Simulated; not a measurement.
# The substitutional impurity Si_Cd in CdS (F-43m) at charge −1

Wanted: the geometry of Si_Cd at charge −1 in CdS (F-43m), and the states that it brings. We take a cell of 54 host atoms with 1 Cd taken out and 1 Si put in.

Program: an electronic-structure code. Level of theory: plane-wave PAW DFT, r2SCAN and PBEsol; relaxation and single points of a defect supercell at fixed charge in a uniform background. Results are calculated unless marked as measured.

## 1. The structure

The cell holds 54 atoms: 26 Cd, 27 S and 1 Si. Its edges and angles: a = 12.471 Å, b = 12.471 Å, c = 12.471 Å, α = 60.0°, β = 60.0°, γ = 60.0°. It derives from CdS (space group F-43m). Nearest the centre at fractional (0.667, 0.333, 0.667): Si47 at 0.00 Å, S40 at 2.55 Å, S28 at 2.55 Å, S22 at 2.55 Å, S24 at 2.55 Å, Cd37 at 4.16 Å, Cd51 at 4.16 Å, Cd45 at 4.16 Å. The cell carries charge −1.

As a file:

```xyz
54
Lattice="0.0000 8.8180 8.8180 8.8180 0.0000 8.8180 8.8180 8.8180 0.0000" Properties=species:S:1:pos:R:3 pbc="T T T"
Cd    0.0000    0.0000    0.0000
S     4.4090    4.4090    4.4090
Cd    2.9393    2.9393    0.0000
S     7.3484    7.3484    4.4090
Cd    5.8787    5.8787    0.0000
S    10.2877   10.2877    4.4090
Cd    2.9393    0.0000    2.9393
S     7.3484    4.4090    7.3484
Cd    5.8787    2.9393    2.9393
S    10.2877    7.3484    7.3484
Cd    8.8180    5.8787    2.9393
S    13.2270   10.2877    7.3484
Cd    5.8787    0.0000    5.8787
S    10.2877    4.4090   10.2877
Cd    8.8180    2.9393    5.8787
S    13.2270    7.3484   10.2877
Cd   11.7574    5.8787    5.8787
S    16.1664   10.2877   10.2877
Cd    0.0000    2.9393    2.9393
S     4.4090    7.3484    7.3484
Cd    2.9393    5.8787    2.9393
S     7.3484   10.2877    7.3484
Cd    5.8787    8.8180    2.9393
S    10.2877   13.2270    7.3484
Cd    2.9393    2.9393    5.8787
S     7.3484    7.3484   10.2877
Cd    5.8787    5.8787    5.8787
S    10.2877   10.2877   10.2877
Cd    8.8180    8.8180    5.8787
S    13.2270   13.2270   10.2877
Cd    5.8787    2.9393    8.8180
S    10.2877    7.3484   13.2270
Cd    8.8180    5.8787    8.8180
S    13.2270   10.2877   13.2270
Cd   11.7574    8.8180    8.8180
S    16.1664   13.2270   13.2270
Cd    0.0000    5.8787    5.8787
S     4.4090   10.2877   10.2877
Cd    2.9393    8.8180    5.8787
S     7.3484   13.2270   10.2877
Cd    5.8787   11.7574    5.8787
S    10.2877   16.1664   10.2877
Cd    2.9393    5.8787    8.8180
S     7.3484   10.2877   13.2270
Cd    5.8787    8.8180    8.8180
S    10.2877   13.2270   13.2270
Si    8.8180   11.7574    8.8180
S    13.2270   16.1664   13.2270
Cd    5.8787    5.8787   11.7574
S    10.2877   10.2877   16.1664
Cd    8.8180    8.8180   11.7574
S    13.2270   13.2270   16.1664
Cd   11.7574   11.7574   11.7574
S    16.1664   16.1664   16.1664
```

Known beforehand: the electronic dielectric constant, 6.49, and the static one, 10.34, computed on the host (DFPT, PBEsol, on the r2SCAN cell), and a cell off the functional's own equilibrium shifts the ionic part.

The cell's shortest repeat is 12.5 Å.

Spin is on, and the cell's moment is fixed at 1 μB.

## 2. Relaxation, r2SCAN

Each atom starts 0.05 Å or so off its site in a random direction: a symmetric start keeps its symmetry, and would miss off-centre moves and Jahn–Teller distortions. Forces are taken at one point at (¼, ¼, ¼). The cell holds 1 electron more than the neutral one, with a uniform background that keeps it neutral on the whole. The electron count is odd, so at least one spin is unpaired; this run locks the moment at 1 μB.

File qm1_M1.relax/input.yaml:

```yaml
crystal:
  lattice:
    - [0.0, 2.93934313, 2.93934313]
    - [2.93934313, 0.0, 2.93934313]
    - [2.93934313, 2.93934313, 0.0]
  atoms:
    - { symbol: Cd, position: [0.0, 0.0, 0.0] }
    - { symbol: S, position: [0.75, 0.75, 0.75] }
  supercell: [3, 3, 3]
  defects: [{ substitution: { at: 46, symbol: Si } }]
total_charge: -1
basis:
  ecutwfc: 500
  xc_grid: 2
hamiltonian:
  xc: r2scan
  pseudopotentials: { kind: paw, paw: { folder: soft_1 } }
kpoints:
  mp_grid: { grid: [1, 1, 1], shift: [0.25, 0.25, 0.25] }
magnetization:
  spin_polarized: true
  initial_magnetization: 1
  spin_locking: { lock_magnetization: hard }
scf:
  occupations: { method: fixed }
  max_iter: 60
output:
  forces: true
  charged_corrections: { epsilon: 6.49, static_epsilon: 10.34 }
relax:
  f_tol: 0.02
  max_steps: 80
  random_displacement: { amplitude: 0.05, seed: 9885 }
checkpoint:
  write: "../qm1_M1.relax.run"
  compress: false
  write_wavefunctions: true
  write_every: 100000
```

The run is started by

```sh
> dft run input.yaml --threads 4 --pin off --max-ram 15073MiB --backend cpu --events-out ev --progress --plain --runs-dir out
```

Numbers of over 12 decimals in the logs are rounded to 6 here.

What it wrote:

```text
[... repeated set-up lines and file paths are left out, and long positions are rounded to six places ...]
Warning: This run holds its total moment fixed (magnetization.spin_locking.lock_magnetization: hard) and mixes its density by anderson or broyden (scf.mixing.algorithm, typed or taken by auto). [...]
Engine: dft, aarch64-unknown-linux-gnu
Pseudopotentials: kind: paw
Pseudopotential: Cd, paw, valence charge 20, recommended cutoff 500 eV (meta_gga), soft_1/Cd.paw
Pseudopotential: S, paw, valence charge 6, recommended cutoff 500 eV (meta_gga), soft_1/S.paw
Pseudopotential: Si, paw, valence charge 4, recommended cutoff 500 eV (meta_gga), soft_1/Si.paw
Functional definition: r2SCAN
  parameter k0 = 0.174
  parameter k1 = 0.065
  parameter a1 = 4.9479
  exchange = r2scan_x(k0 = k0, k1 = k1, a1 = a1)
  correlation = r2scan_c
Crystal: 54 atoms, lattice volume = 1371.338 Å³
Basis set: ecut = 500 eV, 34717 PW (Γ), exchange–correlation on 192×192×192 points (8 copies of the dense FFT grid, shifted against one another)
Bands: 413, of which v1, the nominal top of the filled ones, is band 344 counted from 1 (343 counted from 0)
Symmetry: 1 space group operations
k-points: 1
Non-local potential: Cd, projectors of the file, l = 0: 3, l = 1: 2, l = 2: 2, l = 3: 1
Non-local potential: S, projectors of the file, l = 0: 2, l = 1: 2, l = 2: 1
Non-local potential: Si, projectors of the file, l = 0: 2, l = 1: 2, l = 2: 1
PAW form: soft (Blöchl's): semilocal exchange-correlation on the pseudo side does not see the compensation charge
PAW frozen core: Cd, regenerated for the run's functional (the file was generated under x = pbe(κ = 0.804, μ = 0.219515), c = pbe(β = 0.066725))
PAW frozen core: S, regenerated for the run's functional (the file was generated under x = pbe(κ = 0.804, μ = 0.219515), c = pbe(β = 0.066725))
PAW frozen core: Si, regenerated for the run's functional (the file was generated under x = pbe(κ = 0.804, μ = 0.219515), c = pbe(β = 0.066725))
PAW one-centre angular grid: Cd, 590 points (default); XC on 160 Gauss nodes
PAW one-centre angular grid: S, 302 points (default); XC on 160 Gauss nodes
PAW one-centre angular grid: Si, 302 points (default); XC on 160 Gauss nodes
Initial density: superposition of atomic densities (chi_scale 0.1, normalization cell, long waves kept (reshape's long-wave potential 0.18 eV rms))
Starting moments: Σ|m| = 1 μB on 54 of 54 sites
Initial wavefunctions: pseudopotential atomic-orbital guess
Functional: x = r2scan, c = r2scan; τ floored in thin density (d = 2e-4 eV/Å³)
iter 1 solved again at ethr=1.80e-3 eV; its pass at ethr=3.10e-3 eV (dr2=1.24e1 eV) is discarded
SCF iter   1: F=—  HF=-240100.779348 eV  |F-HF|=—  |Δ(HF+E_count)|=         —  Δρ=1.50e-2 (↑1.40e-2 ↓1.50e-2)  dr2=1.23e1  dr2_τ=1.27e-1  dr2_m=1.22e-2  M=1.000 μB ∫|m|=1.005 μB  β_m=1.20  ethr=1.80e-3  ⟨swp⟩=1.0  Hψ=3316  notcnv=0  defer=124
preconditioner: auto → Resta (q_TF=auto, 2.431 Å⁻¹)  ε∞=4.3  [insulator: Δε(μ)=0.666 eV  Ē_g=12.089 eV  n_scr=330 (ndim 8)  ℏωp=21.9 eV  f_vac=0.071  ε∞_Penn≈4.3]
spin=Collinear: Resta preconditioning applied to the charge; magnetization (m = ρ↑ − ρ↓) channel mixes plain (no charge-response kernel on spin).
SCF iter   2: F=—  HF=-240100.449282 eV  |F-HF|=—  |Δ(HF+E_count)|=   3.30e-1  Δρ=1.04e-2 (↑1.04e-2 ↓1.03e-2)  dr2=5.73e0  dr2_τ=6.96e-2  dr2_m=6.86e-4  M=1.000 μB ∫|m|=1.076 μB  β_m=1.20  ethr=1.79e-3  ⟨swp⟩=2.5  Hψ=792  notcnv=0  defer=135  κ⁻¹=1.0e0(r=1)
SCF iter   3: F=—  HF=-240100.595794 eV  |F-HF|=—  |Δ(HF+E_count)|=   1.47e-1  Δρ=4.27e-3 (↑4.27e-3 ↓4.15e-3)  dr2=7.88e-1  dr2_τ=6.42e-3  dr2_m=1.52e-3  M=1.000 μB ∫|m|=1.141 μB  β_m=1.20  ethr=8.34e-4  ⟨swp⟩=3.5  Hψ=1253  notcnv=0  defer=133  κ⁻¹=4.9e-2(r=2)
SCF iter   4: F=—  HF=-240100.702890 eV  |F-HF|=—  |Δ(HF+E_count)|=   1.07e-1  Δρ=2.30e-3 (↑2.18e-3 ↓2.30e-3)  dr2=2.45e-1  dr2_τ=1.27e-3  dr2_m=7.43e-4  M=1.000 μB ∫|m|=1.084 μB  β_m=1.20  ethr=1.15e-4  ⟨swp⟩=2.5  Hψ=958  notcnv=0  defer=135  κ⁻¹=1.5e-2(r=3)
SCF iter   5: F=—  HF=-240100.744200 eV  |F-HF|=—  |Δ(HF+E_count)|=   4.13e-2  Δρ=7.94e-4 (↑6.47e-4 ↓7.94e-4)  dr2=2.54e-2  dr2_τ=1.52e-4  dr2_m=7.60e-4  M=1.000 μB ∫|m|=1.064 μB  β_m=1.20  ethr=3.57e-5  ⟨swp⟩=4.0  Hψ=1182  notcnv=0  defer=135  κ⁻¹=1.9e-3(r=4)
SCF iter   6: F=—  HF=-240100.749505 eV  |F-HF|=—  |Δ(HF+E_count)|=   5.30e-3  Δρ=4.62e-4 (↑4.62e-4 ↓4.29e-4)  dr2=9.72e-3  dr2_τ=6.74e-5  dr2_m=6.73e-5  M=1.000 μB ∫|m|=1.078 μB  β_m=1.20  ethr=3.70e-6  ⟨swp⟩=2.0  Hψ=846  notcnv=0  defer=135  κ⁻¹=9.1e-4(r=5)
SCF iter   7: F=—  HF=-240100.751738 eV  |F-HF|=—  |Δ(HF+E_count)|=   2.23e-3  Δρ=2.14e-4 (↑2.01e-4 ↓2.14e-4)  dr2=1.77e-3  dr2_τ=3.34e-5  dr2_m=1.54e-5  M=1.000 μB ∫|m|=1.084 μB  β_m=1.20  ethr=1.41e-6  ⟨swp⟩=2.5  Hψ=1358  notcnv=0  defer=135  κ⁻¹=4.6e-5(r=6)
SCF iter   8: F=—  HF=-240100.752621 eV  |F-HF|=—  |Δ(HF+E_count)|=   8.83e-4  Δρ=9.65e-5 (↑9.65e-5 ↓8.92e-5)  dr2=4.59e-4  dr2_τ=4.65e-6  dr2_m=7.65e-6  M=1.000 μB ∫|m|=1.076 μB  β_m=1.20  ethr=2.58e-7  ⟨swp⟩=2.0  Hψ=1175  notcnv=0  defer=135  κ⁻¹=2.2e-5(r=7)
SCF iter   9: F=—  HF=-240100.752886 eV  |F-HF|=—  |Δ(HF+E_count)|=   2.65e-4  Δρ=3.63e-5 (↑3.60e-5 ↓3.63e-5)  dr2=6.27e-5  dr2_τ=9.30e-7  dr2_m=1.22e-6  M=1.000 μB ∫|m|=1.076 μB  β_m=1.20  ethr=6.68e-8  ⟨swp⟩=2.0  Hψ=1175  notcnv=0  defer=135  κ⁻¹=5.3e-6(r=8)
SCF iter  10: F=—  HF=-240100.752910 eV  |F-HF|=—  |Δ(HF+E_count)|=   2.39e-5  Δρ=2.15e-5 (↑2.15e-5 ↓2.08e-5)  dr2=1.41e-5  dr2_τ=3.80e-7  dr2_m=3.92e-7  M=1.000 μB ∫|m|=1.078 μB  β_m=1.20  ethr=9.12e-9  ⟨swp⟩=2.0  Hψ=1175  notcnv=0  defer=135  κ⁻¹=2.3e-6(r=8)
SCF iter  11: F=—  HF=-240100.752919 eV  |F-HF|=—  |Δ(HF+E_count)|=   8.96e-6  Δρ=1.10e-5 (↑1.10e-5 ↓1.02e-5)  dr2=2.88e-6  dr2_τ=9.13e-8  dr2_m=1.37e-7  M=1.000 μB ∫|m|=1.078 μB  β_m=1.20  ethr=1.46e-9  ⟨swp⟩=4.0  Hψ=2320  notcnv=0  κ⁻¹=4.8e-6(r=8)
SCF iter  12: F=-240100.752920 eV  HF=-240100.752920 eV  |F-HF|=2.84e-8  |Δ(HF+E_count)|=   9.81e-7  Δρ=6.03e-6 (↑5.93e-6 ↓6.03e-6)  dr2=1.12e-6  dr2_τ=2.26e-8  dr2_m=1.97e-8  M=1.000 μB ∫|m|=1.078 μB  ethr=4.20e-10  ⟨swp⟩=3.0  Hψ=2000  notcnv=0
SCF 1 converged in 12 iterations: F = -240100.752920 eV  dr2 = 1.12e-6
  greatest PAW one-centre occupation: 1.002 electrons in one spin orbital (limit 2), on the Cd atom at site 30 (counted from 0), in its partial waves of l = 0
relax step   1: F+E_penalty+E_count = -240100.75292030 eV  Δ(F+E_penalty+E_count) = +0.000e0 eV  max|allowed force component| = 6.635e-1 eV/Å  Δτ_max = 0.0000 Å  (12 SCF iters, dr2 threshold 1.00e-5 eV, accepted)
[...]
SCF iter   4: F=—  HF=-240101.388142 eV  |F-HF|=—  |Δ(HF+E_count)|=   1.22e-4  Δρ=1.61e-5 (↑1.43e-5 ↓1.61e-5)  dr2=1.68e-5  dr2_τ=7.02e-8  dr2_m=9.76e-8  M=1.000 μB ∫|m|=1.141 μB  β_m=1.20  ethr=2.43e-8  ⟨swp⟩=2.0  Hψ=1387  notcnv=0  defer=126  κ⁻¹=1.1e-4(r=3)
SCF iter   5: F=—  HF=-240101.387358 eV  |F-HF|=—  |Δ(HF+E_count)|=   7.85e-4  Δρ=7.07e-6 (↑7.07e-6 ↓6.75e-6)  dr2=3.78e-6  dr2_τ=2.07e-8  dr2_m=4.32e-8  M=1.000 μB ∫|m|=1.141 μB  β_m=1.20  ethr=2.45e-9  ⟨swp⟩=2.0  Hψ=1179  notcnv=0  defer=126  κ⁻¹=6.7e-5(r=4)
SCF iter   6: F=—  HF=-240101.387359 eV  |F-HF|=—  |Δ(HF+E_count)|=   7.67e-7  Δρ=4.61e-6 (↑4.61e-6 ↓4.55e-6)  dr2=6.55e-7  dr2_τ=9.15e-9  dr2_m=1.39e-8  M=1.000 μB ∫|m|=1.141 μB  β_m=1.20  ethr=5.50e-10  ⟨swp⟩=2.0  Hψ=1179  notcnv=0  defer=126  κ⁻¹=2.7e-5(r=5)
SCF iter   7: F=—  HF=-240101.387359 eV  |F-HF|=—  |Δ(HF+E_count)|=   2.37e-7  Δρ=3.21e-6 (↑3.10e-6 ↓3.21e-6)  dr2=2.84e-7  dr2_τ=4.71e-9  dr2_m=1.69e-9  M=1.000 μB ∫|m|=1.141 μB  β_m=1.20  ethr=9.54e-11  ⟨swp⟩=2.0  Hψ=1179  notcnv=0  defer=126  κ⁻¹=9.7e-6(r=6)
SCF iter   8: F=—  HF=-240101.387359 eV  |F-HF|=—  |Δ(HF+E_count)|=   1.83e-7  Δρ=9.66e-7 (↑9.50e-7 ↓9.66e-7)  dr2=3.94e-8  dr2_τ=3.50e-10  dr2_m=2.38e-9  M=1.000 μB ∫|m|=1.141 μB  β_m=1.20  ethr=1.46e-11  ⟨swp⟩=3.0  Hψ=2864  notcnv=0  κ⁻¹=1.8e-6(r=7)
SCF iter   9: F=-240101.387359 eV  HF=-240101.387359 eV  |F-HF|=3.87e-9  |Δ(HF+E_count)|=   9.92e-9  Δρ=5.40e-7 (↑5.36e-7 ↓5.40e-7)  dr2=1.85e-8  dr2_τ=6.53e-11  dr2_m=2.24e-10  M=1.000 μB ∫|m|=1.141 μB  ethr=5.73e-12  ⟨swp⟩=4.0  Hψ=2164  notcnv=0
SCF 8 converged in 9 iterations: F = -240101.387359 eV  dr2 = 1.85e-8
relax step   8: F+E_penalty+E_count = -240101.38735911 eV  Δ(F+E_penalty+E_count) = -4.317e-4 eV  max|allowed force component| = 9.324e-3 eV/Å  Δτ_max = 0.0121 Å  (9 SCF iters, accepted)
NSCF: frozen V_eff on 1 k-points
the band table was solved once a step of the walk had ended and its energy, with any forces and stress, was formed, with the checks that follow a solve (3405 applications of the Hamiltonian). They found nothing against the state; [...]
iter 1 solved again at ethr=2.73e-12 eV; its pass at ethr=3.10e-3 eV (dr2=1.88e-8 eV) is discarded
SCF iter   1: F=—  HF=-240101.387359 eV  |F-HF|=—  |Δ(HF+E_count)|=         —  Δρ=5.40e-7 (↑5.36e-7 ↓5.40e-7)  dr2=1.85e-8  dr2_τ=6.53e-11  dr2_m=2.25e-10  M=1.000 μB ∫|m|=1.141 μB  β_m=1.20  ethr=2.73e-12  ⟨swp⟩=2.0  Hψ=2666  notcnv=0
SCF iter   2: F=-240101.387359 eV  HF=-240101.387359 eV  |F-HF|=3.41e-9  |Δ(HF+E_count)|=   4.05e-9  Δρ=4.01e-7 (↑3.94e-7 ↓4.01e-7)  dr2=1.09e-8  dr2_τ=3.19e-11  dr2_m=2.27e-11  M=1.000 μB ∫|m|=1.141 μB  ethr=2.70e-12  ⟨swp⟩=3.0  Hψ=1634  notcnv=0
SCF 9 converged in 2 iterations: F = -240101.387359 eV  dr2 = 1.09e-8
NSCF: frozen V_eff on 1 k-points
the band table was solved once a step of the walk had ended and its energy, with any forces and stress, was formed, with the checks that follow a solve (2378 applications of the Hamiltonian). They found nothing against the state; [...]
SCF converged after 2 iterations
Stability not checked: this state was not tested for a lower state beside it, because the mixer in use, unlike msr1, does not test its closes by its own steps (another_mixer; see scf.mixing.algorithm and scf.lower_state_search)
Magnetization: 1.0000 μB (344.0000 up, 343.0000 down)
Absolute magnetization: 1.1511 μB (∫|ρ↑−ρ↓|, with the PAW one-centre terms)
Spin contamination: 0.0052 ħ² per cell (⟨S²⟩ above its minimum at these occupations)
Per-site moments (μB) at R_I (Å): [(0.00672779, 1.048069), (0.00372383, 1.046390), (0.00639857, 1.045390), [... 51 left out ...]
Free energy (F): -240101.387359 eV
Harris-Foulkes:  -240101.387359 eV  (|F-HF|=3.41e-9)
Internal energy: -240101.387359 eV  (E = F + TS)
E sigma→0 (E₀):  -240101.387359 eV
Fermi energy:    8.341763 (↑ 8.341763, ↓ 7.613961) eV
--- Per-component energies (eV) ---
  E_band       = -14117.006864
  E_kinetic    = 14345.638573
  E_local      = -107789.937305  (includes V_loc(G=0)·N_el)
  E_nonlocal   = 4112.652694
  E_hartree    = 49073.110370
  E_xc         = -6186.197241
  E_vxc        = -8092.603445  (∫ρ·V_xc dr)
  E_paw        = -124348.520458  (= ΣΔE_a)
  E_vpaw       = -15342.287993  (= ΣTr[D̂ρ^β])
  E_aug_tail   = 0.000354  (compensation charges beyond the density's cutoff)
  E_vtau       = 503.311201  (kinetic-family band-sum trace: ∫τ·v_τ [+ j·A + Jᵃ·Aᵃ] dr)
  E_ewald      = -69290.410328
  E_core_change = -17.724018  (= ΣΔE_core)
  E_smearing   = -0.000000  (= −TS)
  E_closure    = 0.000000  (closes the sum)
  E_deformation_potential = -12.373218  (in the stress; not in F)
  Σ components = -240101.387359   (vs F -240101.387359, Δ=0.00e0)
--- Forces (eV/Å), atoms counted from 1 ---
  atom   1  Cd    -0.00032229    -0.00058761    -0.00045552
  atom   2  S      0.00068333    -0.00011418     0.00038895
  [... 19 atoms left out ...]
  atom  22  S     -0.00767417    -0.00635136    -0.00806596
  [... 1 atom left out ...]
  atom  24  S      0.00231167     0.00164133    -0.00165348
  atom  25  Cd    -0.00134374     0.00089456     0.00351818
  [... 2 atoms left out ...]
  atom  28  S      0.00652964    -0.00032878     0.00198758
  [... 8 atoms left out ...]
  atom  37  Cd     0.00274242    -0.00468659     0.00343666
  [... 2 atoms left out ...]
  atom  40  S     -0.00658483     0.00628083     0.00684404
  atom  41  Cd     0.00055832     0.00014257     0.00014595
  [... 1 atom left out ...]
  atom  43  Cd    -0.00205294    -0.00224604    -0.00193119
  [... 3 atoms left out ...]
  atom  47  Si     0.00935922     0.00478823     0.00412490
  [... 5 atoms left out ...]
  atom  53  Cd    -0.00364130    -0.00261308    -0.00358919
  [... 1 atom left out ...]
  max |Σ_I F_I| component: 2.78e-3 eV/Å
--- Charged-cell corrections in eV (Makov–Payne, q = -1.000 e, ε = 10.340) ---
  F (periodic)     = -240101.387359  (uncorrected; the corrections below are reported, never added to it)
  E_corr1          = +0.181020  (monopole, q²α_M/2εL)
  F Makov-Payne    = -240101.206339  (F + E_corr1; no measured alignment; for a localised charge, not one spread in a band: unchecked)
  no potential alignment in this run, which stands beside a crystal: run the host's input off dft write-host-input, and read the two finished runs by dft place-levels (neither reads a slab, a wire or a sheet, whose cell leaves a vacuum)
--- Band table (eV) ---
  k-point 0 ↑: bands = ["-97.9632", "-97.9622", "-97.9620", "-97.8810", [... 405 left out ...] "13.7425", "13.7658", "13.8223", "13.8600"]
  k-point 0 ↓: bands = ["-97.9632", "-97.9622", "-97.9620", "-97.8803", [... 405 left out ...] "13.7644", "13.7829", "13.8488", "13.8797"]
--- Relaxed structure (8 steps of the walk, 8 accepted, 0 SCFs on fresh bases) ---
  F+E_penalty+E_count = -240101.38735911 eV   max|allowed force component| = 9.324e-3 eV/Å
  atoms:
    - { symbol: Cd, position: [-0.001810, -0.001538, -0.001405] }
    - { symbol: S, position: [0.251548, 0.250605, 0.252662] }
    [... 19 atoms left out ...]
    - { symbol: S, position: [0.599806, 0.267919, 0.600327] }
    [... 1 atom left out ...]
    - { symbol: S, position: [0.578955, 0.245963, 0.917703] }
    - { symbol: Cd, position: [0.328204, 0.331811, 0.003651] }
    [... 2 atoms left out ...]
    - { symbol: S, position: [0.579110, 0.585002, 0.578426] }
    [... 8 atoms left out ...]
    - { symbol: Cd, position: [0.664373, -0.004671, 0.003677] }
    [... 2 atoms left out ...]
    - { symbol: S, position: [0.915352, 0.247456, 0.579714] }
    - { symbol: Cd, position: [0.668522, 0.009404, 0.669089] }
    [... 1 atom left out ...]
    - { symbol: Cd, position: [0.662130, 0.329900, 0.003680] }
    [... 3 atoms left out ...]
    - { symbol: Si, position: [0.676114, 0.344584, 0.677036] }
    [... 5 atoms left out ...]
    - { symbol: Cd, position: [0.662175, 0.671191, 0.662372] }
    [... 1 atom left out ...]
```

The job ended after 13 min (4 threads of Arm Neoverse V2, shared host; peak memory 8 GiB; 50 min of CPU time).

The steps of the relaxation:

```tsv
step	energy less that of the first step (eV)	largest force component (eV/Å)
1	0.0000	0.6635
2	-0.4929	0.2738
3	-0.5728	0.1792
4	-0.6182	0.1206
5	-0.6228	0.1010
6	-0.6329	0.0375
7	-0.6340	0.0237
8	-0.6344	0.0093
```

The atoms that moved most (Å, from the sites as typed, ahead of the random displacement, the mean shift of all atoms taken out):

```tsv
atom	dx	dy	dz	length
S22	0.301	0.300	0.300	0.520
Si47	0.183	0.179	0.179	0.313
Cd41	0.097	0.042	0.096	0.143
Cd29	0.044	0.096	0.096	0.143
Cd45	0.096	0.096	0.041	0.142
S34	0.075	0.051	0.074	0.117
S20	0.075	0.074	0.049	0.117
S4	0.053	0.072	0.072	0.115
```

The largest force component ends at 0.0093 eV/Å, within the tolerance of 0.02 eV/Å. The energy fell by 0.63 eV, counted from the randomly displaced start.

Neighbours of Si47 at the end:

```tsv
atom	distance (Å)
S22	2.339
S40	2.465
S28	2.478
S24	2.480
Cd53	3.903
Cd43	3.903
Cd11	3.905
Cd35	4.220
Cd25	4.220
Cd5	4.221
Cd9	4.223
Cd51	4.228
Cd37	4.229
Cd29	4.277
Cd41	4.279
Cd45	4.280
```

(Continued in part 2 of 2.)

[Logs are printed without paths, hosts, clocks, repeated set-up lines and the standing remarks that a program may print on its own settings, such as how far it seeks lower states.]

[Hosts, paths, dates, database ids (printed as entryN), source tags and the programs' standing remarks are cut or masked in the printed files.]

[A defect's name tells the site on which it was built; relaxed atoms can leave that site.]

[For some hosts the program warned that the k-mesh of the response run may be too coarse for force constants and the static dielectric constant; such warnings are not shown here.]
